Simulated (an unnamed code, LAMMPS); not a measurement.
## Glassy 72SiO2-6Al2O3-22SrO (mol %) (93 atoms): a reference run and its variants

Density of this cell: 2.83 g/cm³. The cell holds 93 atoms: 23 Si, 4 Al, 7 Sr and 59 O. Cell: a = 11.074 Å, b = 11.074 Å, c = 11.074 Å, α = 90.0°, β = 90.0°, γ = 90.0°. 93 atoms (23 Si, 4 Al, 7 Sr, 59 O) placed at random at 2.81 g/cm³, melted at 4000 K for 10 ps at fixed volume with the Morse and Coulomb pair potential with partial charges (Pedone, Malavasi, Menziani, Cormack and Segre, J. Phys. Chem. B 110, 11780 (2006)). Quenched from 4000 K to 300 K at 10 K/ps and fixed volume, held 10 ps at zero pressure, then minimised at fixed cell.

Geometry: as built.

Reference run: Kohn-Sham DFT, PBE, PAW (set soft_2), plane waves (unnamed code), cutoff 420 eV, Γ point, fermi-dirac smearing of 0.05 eV.

```
r.m.s. force component                           : 0.8701 eV/Å
pressure                                         : 4.054 GPa
gap (highest filled to lowest empty level) : 2.962 eV
SCF cycles                                       : 9
time                                             : 20 s on 4 threads of Arm Neoverse V2, shared host
```

Variants, in no order:
A. cutoff 200 eV
B. cutoff 300 eV
C. functional r2SCAN (500 eV)

Q: Order the variants from the smallest to the largest r.m.s. change of the forces.

B, C, A.

| variant | Δ force, r.m.s. (meV/Å) | share of r.m.s. force (%) |
| --- | --- | --- |
| B. cutoff 300 eV | 22.6 | 2.60 |
| C. functional r2SCAN (500 eV) | 142 | 16.3 |
| A. cutoff 200 eV | 247 | 28.4 |

[Logs are printed without paths, hosts, clocks, repeated set-up lines and the standing remarks that a program may print on its own settings, such as how far it seeks lower states.]

[Hosts, paths, dates, database ids (printed as entryN), source tags and the programs' standing remarks are cut or masked in the printed files.]
